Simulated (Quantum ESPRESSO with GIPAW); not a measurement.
# LiTaO3: telling polymorphs apart by 7Li NMR

All values are calculated: GIPAW with PBEsol, plane-wave PAW files from pslibrary 1.0.0 recipes, without spin-orbit coupling (Quantum ESPRESSO with GIPAW, a patched development version). Shifts follow from reference lines fitted to measured solids with this functional and these files. 7Li: δ = (87.45 − σ), zero at aqueous Li+, fitted to 8 measured values, from Li2CO3, Li2O, Li2S, Li2Si2O5, LiBr, LiCl, LiF and LiPF6, with a scatter of 0.96 ppm r.m.s., with σ taken with the shape term of a sphere. Kinds of site that fitted badly were split off after the misses were seen, so the scatter is that of the points kept. Spans are on the shift scale, from tensors without the shape term.

Some cells are computed entries of the Materials Project and may be hypothetical forms.

4 structures of LiTaO3 from crystal databases, some of which may be hypothetical or stable only far from ambient conditions:

```
form  space group  atoms in the primitive cell     its edges (Å)       geometry         Li sites
   A         Pnma                           20  5.12, 8.83, 4.75  atoms relaxed   LiO6 (4 atoms)
   B          R3c                           10  5.47, 5.47, 5.47  atoms relaxed   LiO6 (2 atoms)
   C         Cmcm                           10  5.08, 5.08, 5.68  atoms relaxed   LiO4 (2 atoms)
   D       P4/mbm                           10  5.44, 5.44, 3.94  atoms relaxed  LiO12 (2 atoms)
```

One of them gives these 7Li lines:

```
δ_iso (ppm)  relative area  span (ppm)
      -1.45              1       10.59
```

Q: Which of the structures gives this set of lines?

Form C (Cmcm). The calculated lines of all forms:

```
form  δ_iso (ppm)  relative area  span (ppm)
   A        -1.01              1        5.69
   B        -0.43              1        2.59
   C        -1.45              1       10.59
   D        -2.59              1        3.40
```

What tells it apart: from A, the span (11 against 6 ppm); from B, the span (11 against 3 ppm); from D, the span (11 against 3 ppm).

Measured cost of this study's runs, whether or not they are used above (PBEsol, LiTaO3, cutoff 55 Ry), on shared hosts:

| program | run | atoms | k-mesh | hardware | wall time |
| --- | --- | --- | --- | --- | --- |
| Quantum ESPRESSO's pw.x | SCF | 10 | 5×5×7 | 4 MPI ranks of AMD EPYC 9R45 (Zen 5) | 83 s |
| Quantum ESPRESSO's gipaw.x | NMR shieldings | 10 | 5×5×7 | 4 MPI ranks of AMD EPYC 9R45 (Zen 5) | 8.7 min |
| Quantum ESPRESSO's pw.x | SCF | 10 | 4×4×4 | 4 MPI ranks of Arm Neoverse V1 | 3.6 min |
| Quantum ESPRESSO's gipaw.x | NMR shieldings | 10 | 4×4×4 | 4 MPI ranks of Arm Neoverse V1 | 23 min |
| Quantum ESPRESSO's pw.x | SCF | 10 | 5×5×5 | 4 MPI ranks of Arm Neoverse V2 | 2.8 min |
| Quantum ESPRESSO's gipaw.x | NMR shieldings | 10 | 5×5×5 | 4 MPI ranks of Arm Neoverse V2 | 17 min |
| Quantum ESPRESSO's pw.x | SCF | 20 | 4×3×5 | 4 MPI ranks of Arm Neoverse N1 | 16 min |
| Quantum ESPRESSO's gipaw.x | NMR shieldings | 20 | 4×3×5 | 4 MPI ranks of Arm Neoverse N1 | 84 min |

Each time is that of one step. Some steps read the files of earlier runs, which need not all be listed here.

[Logs are printed without paths, hosts, clocks, repeated set-up lines and the standing remarks that a program may print on its own settings, such as how far it seeks lower states.]

[Hosts, paths, dates, database ids (printed as entryN), source tags and the programs' standing remarks are cut or masked in the printed files.]

[This study's Quantum ESPRESSO runs used a patched development version (8.0dev).]
